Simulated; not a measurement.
**CaTiO3 (Perovskite): the LDA gap against the k mesh of the density**

Aim: see how gap, energy and time of CaTiO3 (Perovskite) follow the k mesh of the density.

Method: DFT, LDA, plane waves, PAW.

### 1. Set-up

It takes space group Pnma (No. 62, orthorhombic). The conventional cell has a = 5.440 Å, b = 7.639 Å, c = 5.380 Å, α = 90.00°, β = 90.00°, γ = 90.00°. Ca has 10 O at 2.36 to 3.05 Å nearest. Nearest to Ti lie 6 O at 1.95 to 1.96 Å. Nearest to O lie 2 Ti at 1.95 Å and 4 Ca at 2.36 to 3.05 Å. O has 2 Ti at 1.96 Å and 3 Ca at 2.38 to 2.66 Å nearest. Farther neighbours and most contacts between anions are not listed.

The cell and positions come from the Crystallography Open Database and are kept as given unless a step says otherwise. The default PAW set here is soft_2. Its files were made with PBE.

### 2. k mesh of the density: 2×2×2

Input file input.yaml:

```yaml
crystal:
  lattice:
    - [5.44, 0.0, 0.0]
    - [0.0, 7.639, 0.0]
    - [0.0, 0.0, 5.38]
  atoms:
    - { symbol: Ca, position: [0.0356, 0.25, 0.00648] }
    - { symbol: Ca, position: [0.9644, 0.75, 0.99352] }
    - { symbol: Ca, position: [0.4644, 0.75, 0.50648] }
    - { symbol: Ca, position: [0.5356, 0.25, 0.49352] }
    - { symbol: Ti, position: [0.5, 0.0, 0.0] }
    - { symbol: Ti, position: [0.5, 0.5, 0.0] }
    - { symbol: Ti, position: [0.0, 0.0, 0.5] }
    - { symbol: Ti, position: [0.0, 0.5, 0.5] }
    - { symbol: O, position: [0.9839, 0.25, 0.5711] }
    - { symbol: O, position: [0.0161, 0.75, 0.4289] }
    - { symbol: O, position: [0.5161, 0.75, 0.0711] }
    - { symbol: O, position: [0.4839, 0.25, 0.9289] }
    - { symbol: O, position: [0.2888, 0.0373, 0.2897] }
    - { symbol: O, position: [0.7112, 0.5373, 0.7103] }
    - { symbol: O, position: [0.2112, 0.9627, 0.7897] }
    - { symbol: O, position: [0.7888, 0.4627, 0.2103] }
    - { symbol: O, position: [0.7112, 0.9627, 0.7103] }
    - { symbol: O, position: [0.2888, 0.4627, 0.2897] }
    - { symbol: O, position: [0.7888, 0.0373, 0.2103] }
    - { symbol: O, position: [0.2112, 0.5373, 0.7897] }
kpoints:
  mp_grid: { grid: [2, 2, 2] }
  band_path:
    path:
      - [0.0, 0.0, 0.0]
      - [0.5, 0.0, 0.0]
      - [0.5, 0.5, 0.0]
      - [0.0, 0.5, 0.0]
      - [0.0, 0.0, 0.5]
      - [0.5, 0.0, 0.5]
      - [0.5, 0.5, 0.5]
      - [0.0, 0.5, 0.5]
    npoints: 1
hamiltonian:
  xc: lda
scf:
  occupations: { method: fixed }
  n_extra_bands: 10
output:
  eigenvalues: true
```

On the command line:

```console
$ dft run input.yaml --threads 24 --pin off --max-ram 82944MiB --backend cuda --events-out ev --progress --plain --runs-dir out --devices 1 --max-vram 78GiB
```

Numbers of over 12 decimals in the logs are rounded to 6 here.

The program printed:

```text
scf.n_extra_bands = 10 over 80 filled bands (N_el = 160.0): the run solves 90 bands
GPUs: using 1 of 1 available (devices: 1).
Engine: dft, aarch64-unknown-linux-gnu
Pseudopotentials: kind: paw
Pseudopotential: Ca, paw, valence charge 10, recommended cutoff 420 eV (normal), Ca.paw
Pseudopotential: Ti, paw, valence charge 12, recommended cutoff 420 eV (normal), Ti.paw
Pseudopotential: O, paw, valence charge 6, recommended cutoff 420 eV (normal), O.paw
Functional definition: SPW92
  exchange = slater_x
  correlation = pw_c
device memory: the entry about to start is reckoned to put 14.1 GiB on a device that reports 145.0 GiB free (of which the cap on the GPU budget leaves the run 78.0 GiB)
GPU FFT provider: cuFFT
GPU libraries: cuBLAS 13.8.1, cuFFT 12.4.0, cuSOLVER 12.3.2
GPU matrix products: emulated (plane waves: as basis.precision tells), large ones in fixed point in workspaces of 1.00 GiB
Crystal: 20 atoms, lattice volume = 223.572 Å³
Basis set: ecut = 420 eV, 4351 PW (Γ)
Bands: 90, of which v1, the nominal top of the filled ones, is band 80 counted from 1 (79 counted from 0)
Symmetry: 8 space group operations
Space group: Pnma (ITA 62), of the structure as read, at distance tolerance 6.1e-5 Å
k-points: 8
Non-local potential: Ca, projectors of the file, l = 0: 3, l = 1: 2, l = 2: 2
Non-local potential: Ti, projectors of the file, l = 0: 3, l = 1: 2, l = 2: 3, l = 3: 1
Non-local potential: O, projectors of the file, l = 0: 2, l = 1: 2, l = 2: 1
PAW form: soft (Blöchl's): semilocal exchange-correlation on the pseudo side does not see the compensation charge
PAW frozen core: Ca, regenerated for the run's functional, and the local potential with it (the file was generated under x = pbe(κ = 0.804, μ = 0.219515), c = pbe(β = 0.066725))
PAW frozen core: Ti, regenerated for the run's functional, and the local potential with it (the file was generated under x = pbe(κ = 0.804, μ = 0.219515), c = pbe(β = 0.066725))
PAW frozen core: O, regenerated for the run's functional, and the local potential with it (the file was generated under x = pbe(κ = 0.804, μ = 0.219515), c = pbe(β = 0.066725))
PAW one-centre angular grid: Ca, 110 points (default); XC on 64 Gauss nodes
PAW one-centre angular grid: Ti, 590 points (default); XC on 64 Gauss nodes
PAW one-centre angular grid: O, 110 points (default); XC on 64 Gauss nodes
Initial density: superposition of atomic densities (neutral atoms: chi_scale 0, normalization atom), corrected by the library's trained network
Initial wavefunctions: pseudopotential atomic-orbital guess
GPU buffer pool allocated for 77760 grid points (all kernels)
GPU transforms: local potential and band sums: pruned to the plane-wave sphere, on 40×54×36
Functional: x = slater, c = lda
SCF iter   1: F=—  HF=-23590.519843 eV  |F-HF|=—  |Δ(HF+E_count)|=         —  Δρ=1.84e-2  dr2=6.95e-1  ethr=1.77e-3  ⟨swp⟩=4.2  Hψ=2602  notcnv=0  defer=37
preconditioner: auto → Resta (q_TF=auto, 2.580 Å⁻¹)  ε∞=6.5  [insulator: Δε(μ)=2.080 eV  Ē_g=11.623 eV  n_scr=58 (ndim 8)  ℏωp=27.2 eV  f_vac=0.000  ε∞_Penn≈6.5]
SCF iter   2: F=—  HF=-23590.385468 eV  |F-HF|=—  |Δ(HF+E_count)|=   1.34e-1  Δρ=8.49e-3  dr2=1.23e-1  ethr=4.35e-4  ⟨swp⟩=2.0  Hψ=1219  notcnv=0  defer=41
SCF iter   3: F=—  HF=-23590.361601 eV  |F-HF|=—  |Δ(HF+E_count)|=   2.39e-2  Δρ=3.02e-3  dr2=1.54e-2  ethr=7.71e-5  ⟨swp⟩=2.4  Hψ=1019  notcnv=0  defer=45
SCF iter   4: F=—  HF=-23590.357844 eV  |F-HF|=—  |Δ(HF+E_count)|=   3.76e-3  Δρ=8.67e-4  dr2=1.24e-3  ethr=9.65e-6  ⟨swp⟩=2.0  Hψ=991  notcnv=0  defer=60
SCF iter   5: F=—  HF=-23590.357811 eV  |F-HF|=—  |Δ(HF+E_count)|=   3.29e-5  Δρ=1.27e-4  dr2=3.15e-5  ethr=7.77e-7  ⟨swp⟩=2.2  Hψ=1013  notcnv=0  defer=28
SCF iter   6: F=—  HF=-23590.357569 eV  |F-HF|=—  |Δ(HF+E_count)|=   2.42e-4  Δρ=2.48e-5  dr2=1.40e-6  ethr=1.97e-8  ⟨swp⟩=2.6  Hψ=1213  notcnv=0  defer=28
SCF iter   7: F=—  HF=-23590.357569 eV  |F-HF|=—  |Δ(HF+E_count)|=   2.10e-7  Δρ=2.15e-5  dr2=8.72e-7  ethr=8.74e-10  ⟨swp⟩=2.0  Hψ=1070  notcnv=0  defer=28
SCF iter   8: F=-23590.357569 eV  HF=-23590.357569 eV  |F-HF|=1.46e-8  |Δ(HF+E_count)|=   1.77e-7  Δρ=4.54e-6  dr2=3.74e-8  ethr=6.25e-11  ⟨swp⟩=6.8  Hψ=2830  notcnv=0
SCF 1 converged in 8 iterations: F = -23590.357569 eV  dr2 = 3.74e-8
[...]
device memory: the entry about to start is reckoned to put 10.2 GiB on a device that reports 144.9 GiB free (of which the cap on the GPU budget leaves the run 78.0 GiB)
NSCF: frozen V_eff on 8 k-points
SCF converged after 8 iterations
Free energy (F): -23590.357569 eV
Harris-Foulkes:  -23590.357569 eV  (|F-HF|=1.46e-8)
Internal energy: -23590.357569 eV  (E = F + TS)
E sigma→0 (E₀):  -23590.357569 eV
Fermi energy:    8.684898 eV
--- Per-component energies (eV) ---
  E_band       = -1101.454635
  E_kinetic    = 4299.794390
  E_local      = -9485.008116  (includes V_loc(G=0)·N_el)
  E_nonlocal   = 889.018012
  E_hartree    = 3435.382143
  E_xc         = -1810.914033
  E_vxc        = -2302.942656  (∫ρ·V_xc dr)
  E_paw        = -9014.464755  (= ΣΔE_a)
  E_vpaw       = -1373.113760  (= ΣTr[D̂ρ^β])
  E_aug_tail   = 0.030576  (compensation charges beyond the density's cutoff)
  E_ewald      = -11907.795309
  E_core_change = 3.599522  (= ΣΔE_core)
  E_smearing   = -0.000000  (= −TS)
  E_closure    = -0.000000  (closes the sum)
  Σ components = -23590.357569   (vs F -23590.357569, Δ=0.00e0)
--- Band table (eV; the first three rows and the last of 8) ---
  k-point 0: bands = [... 76 lower, 8.5990, 8.6313, 8.6500, 8.6849, 10.9796, 10.9870, 11.0647, 11.2033, ... 6 higher]
  k-point 1: bands = [... 76 lower, 8.2566, 8.2566, 8.4154, 8.4154, 11.9412, 11.9412, 11.9795, 11.9795, ... 6 higher]
  k-point 2: bands = [... 76 lower, 8.4946, 8.4946, 8.5864, 8.5864, 11.1036, 11.1036, 11.8777, 11.8777, ... 6 higher]
  k-point 7: bands = [... 76 lower, 8.3442, 8.3442, 8.3442, 8.3442, 11.9729, 11.9729, 11.9729, 11.9729, ... 6 higher]
```

Wall time 1.3 s (1 × NVIDIA GB200 (shared by 2 runs) with 24 threads of Arm Neoverse V2, shared host); peak memory 1.1 GiB; 3.5 s of CPU time.

Reading the cycles: dr2 is the Hartree energy of the density residual (eV), the measure of convergence; HF is the Harris–Foulkes estimate of the energy, which meets the free energy F at convergence.

Numbers from this step:

| Quantity | Value |
| --- | --- |
| gap | 2.295 eV |
| valence top at | Γ |
| conduction bottom at | Γ |
| least direct gap | 2.295 eV |

The gap is direct, at Γ.

### 3. k mesh of the density: 4×4×4 (the default)

Changes to input.yaml since step 2:

```diff
@@ -27,14 +27,10 @@
 kpoints:
-  mp_grid: { grid: [2, 2, 2] }
+  mp_grid: { grid: [4, 4, 4] }
   band_path:
     path:
-      - [0.0, 0.0, 0.0]
-      - [0.5, 0.0, 0.0]
-      - [0.5, 0.5, 0.0]
-      - [0.0, 0.5, 0.0]
-      - [0.0, 0.0, 0.5]
-      - [0.5, 0.0, 0.5]
-      - [0.5, 0.5, 0.5]
-      - [0.0, 0.5, 0.5]
-    npoints: 1
+      - [[0.0, 0.0, 0.0], [0.5, 0.0, 0.0], [0.5, 0.5, 0.0], [0.0, 0.5, 0.0], [0.0, 0.0, 0.0], [0.0, 0.0, 0.5], [0.5, 0.0, 0.5], [0.5, 0.5, 0.5], [0.0, 0.5, 0.5], [0.0, 0.0, 0.5]]
+      - [[0.5, 0.0, 0.0], [0.5, 0.0, 0.5]]
+      - [[0.0, 0.5, 0.0], [0.0, 0.5, 0.5]]
+      - [[0.5, 0.5, 0.0], [0.5, 0.5, 0.5]]
+    npoints: 10
 hamiltonian:
@@ -42,3 +38,3 @@
 scf:
-  occupations: { method: fixed }
+  occupations: { method: fermi_dirac, width: 0.02 }
   n_extra_bands: 10
```

The program printed:

```text
[...]
GPUs: using 1 of 1 available (devices: 1).
[...]
GPU FFT provider: cuFFT
GPU libraries: cuBLAS 13.8.1, cuFFT 12.4.0, cuSOLVER 12.3.2
[...]
Crystal: 20 atoms, lattice volume = 223.572 Å³
Basis set: ecut = 420 eV, 4351 PW (Γ)
Bands: 90, of which v1, the nominal top of the filled ones, is band 80 counted from 1 (79 counted from 0)
[... 1 set-up line as in the run before ...]
[...]
--- Band table (eV; the first three rows and the last of 27) ---
  k-point 0: bands = [... 76 lower, 8.5840, 8.6154, 8.6402, 8.6686, 11.0059, 11.0129, 11.0941, 11.2327, ... 6 higher]
  k-point 1: bands = [... 76 lower, 8.4747, 8.5102, 8.5127, 8.5842, 11.3227, 11.3657, 11.5284, 11.6444, ... 6 higher]
  k-point 2: bands = [... 76 lower, 8.2440, 8.2440, 8.3980, 8.3980, 11.9635, 11.9635, 11.9994, 11.9994, ... 6 higher]
  k-point 26: bands = [... 76 lower, 8.3351, 8.3351, 8.3351, 8.3351, 11.9967, 11.9967, 11.9967, 11.9967, ... 6 higher]
[key lines of the parts left out:]
SCF converged after 7 iterations
Free energy (F): -23590.548434 eV
Fermi energy:    9.842584 eV
```

Run time: 3.4 s. Hardware: 1 × NVIDIA GB200 (shared by 2 runs) with 24 threads; peak memory 1.1 GiB.

Numbers from this step:

| Property | Result |
| --- | --- |
| gap | 2.337 eV |
| valence top at | Γ |
| conduction bottom at | Γ |
| least direct gap | 2.337 eV |

The gap is 2.337 eV, +0.043 eV from the run before at this level.

### 4. k mesh of the density: 6×4×6

input.yaml, the sections that differ from step 3:

```yaml
kpoints:
  mp_grid: { grid: [6, 4, 6] }
  band_path:
    path:
      - [0.0, 0.0, 0.0]
      - [0.5, 0.0, 0.0]
      - [0.5, 0.5, 0.0]
      - [0.0, 0.5, 0.0]
      - [0.0, 0.0, 0.5]
      - [0.5, 0.0, 0.5]
      - [0.5, 0.5, 0.5]
      - [0.0, 0.5, 0.5]
    npoints: 1
scf:
  occupations: { method: fixed }
  n_extra_bands: 10
# crystal, hamiltonian, output: as in step 3
```

The program printed:

```text
[...]
GPUs: using 1 of 1 available (devices: 1).
[...]
GPU FFT provider: cuFFT
GPU libraries: cuBLAS 13.8.1, cuFFT 12.4.0, cuSOLVER 12.3.2
[...]
Crystal: 20 atoms, lattice volume = 223.572 Å³
Basis set: ecut = 420 eV, 4351 PW (Γ)
Bands: 90, of which v1, the nominal top of the filled ones, is band 80 counted from 1 (79 counted from 0)
[... 1 set-up line as in the run before ...]
[...]
--- Band table (eV; the first three rows and the last of 48) ---
  k-point 0: bands = [... 76 lower, 8.5838, 8.6151, 8.6401, 8.6684, 11.0063, 11.0133, 11.0946, 11.2332, ... 6 higher]
  k-point 1: bands = [... 76 lower, 8.5047, 8.5381, 8.5577, 8.6403, 11.1562, 11.1886, 11.3097, 11.4313, ... 6 higher]
  k-point 2: bands = [... 76 lower, 8.3984, 8.4682, 8.4883, 8.4985, 11.5269, 11.5720, 11.7786, 11.8897, ... 6 higher]
  k-point 47: bands = [... 76 lower, 8.3351, 8.3351, 8.3351, 8.3351, 11.9971, 11.9971, 11.9971, 11.9971, ... 6 higher]
[key lines of the parts left out:]
SCF converged after 9 iterations
Free energy (F): -23590.549628 eV
Fermi energy:    8.668350 eV
```

The job ended after 2.2 s (1 × NVIDIA GB200 (shared by 2 runs) with 24 threads; peak memory 1.1 GiB; 4.9 s of CPU time).

This step gave:

```
gap                  : 2.338 eV
valence top at       : Γ
conduction bottom at : Γ
least direct gap     : 2.338 eV
```

The gap is 2.338 eV, +0.001 eV from the run before at this level.

### 5. The series

Differences are against the last row; a negative gap means that bands overlap, and a run with a band path holds that path's time. Times are wall times on 1 × NVIDIA GB200 (shared by 2 runs) with 24 threads of Arm Neoverse V2, shared host, good to a factor of about two.

| k mesh of the density | gap (eV) | direct gap (eV) | gap error (eV) | energy error (meV/atom) | irreducible k | time |
| --- | --- | --- | --- | --- | --- | --- |
| 2×2×2 | 2.295 | 2.295 | −0.043 | +9.6 | 8 | 1.3 s |
| 4×4×4 | 2.337 | 2.337 | −0.001 | +0.1 | 27 | 3.4 s |
| 6×4×6 | 2.338 | 2.338 | +0.000 | +0.0 | 48 | 2.2 s |

### 6. Summary of results

| Quantity | Value |
| --- | --- |
| 2×2×2 | 2.295 eV |
| 4×4×4 | 2.337 eV |
| 6×4×6 | 2.338 eV |

What this shows: The gap holds to 0.02 eV from 4×4×4 on. At 2×2×2 the gap is off by −0.043 eV and the energy by +10 meV/atom. The gap is read over the mesh and added points near the edges, so meshes differ mainly through the density and, for a hybrid, the exchange operator.

[Paths, hosts, dates, memory and timing lines, banners, echoed tables and standing remarks are left out of the program output.]

[Logs are printed without paths, hosts, clocks, repeated set-up lines and the standing remarks that a program may print on its own settings, such as how far it seeks lower states.]

[Runs of the session that timed out or met a known fault of the program may be left out.]

[Cells called generated may have been cut or substituted from an entry of the Crystallography Open Database or the Materials Project.]

[Hosts, paths, dates, database ids (printed as entryN), source tags and the programs' standing remarks are cut or masked in the printed files.]
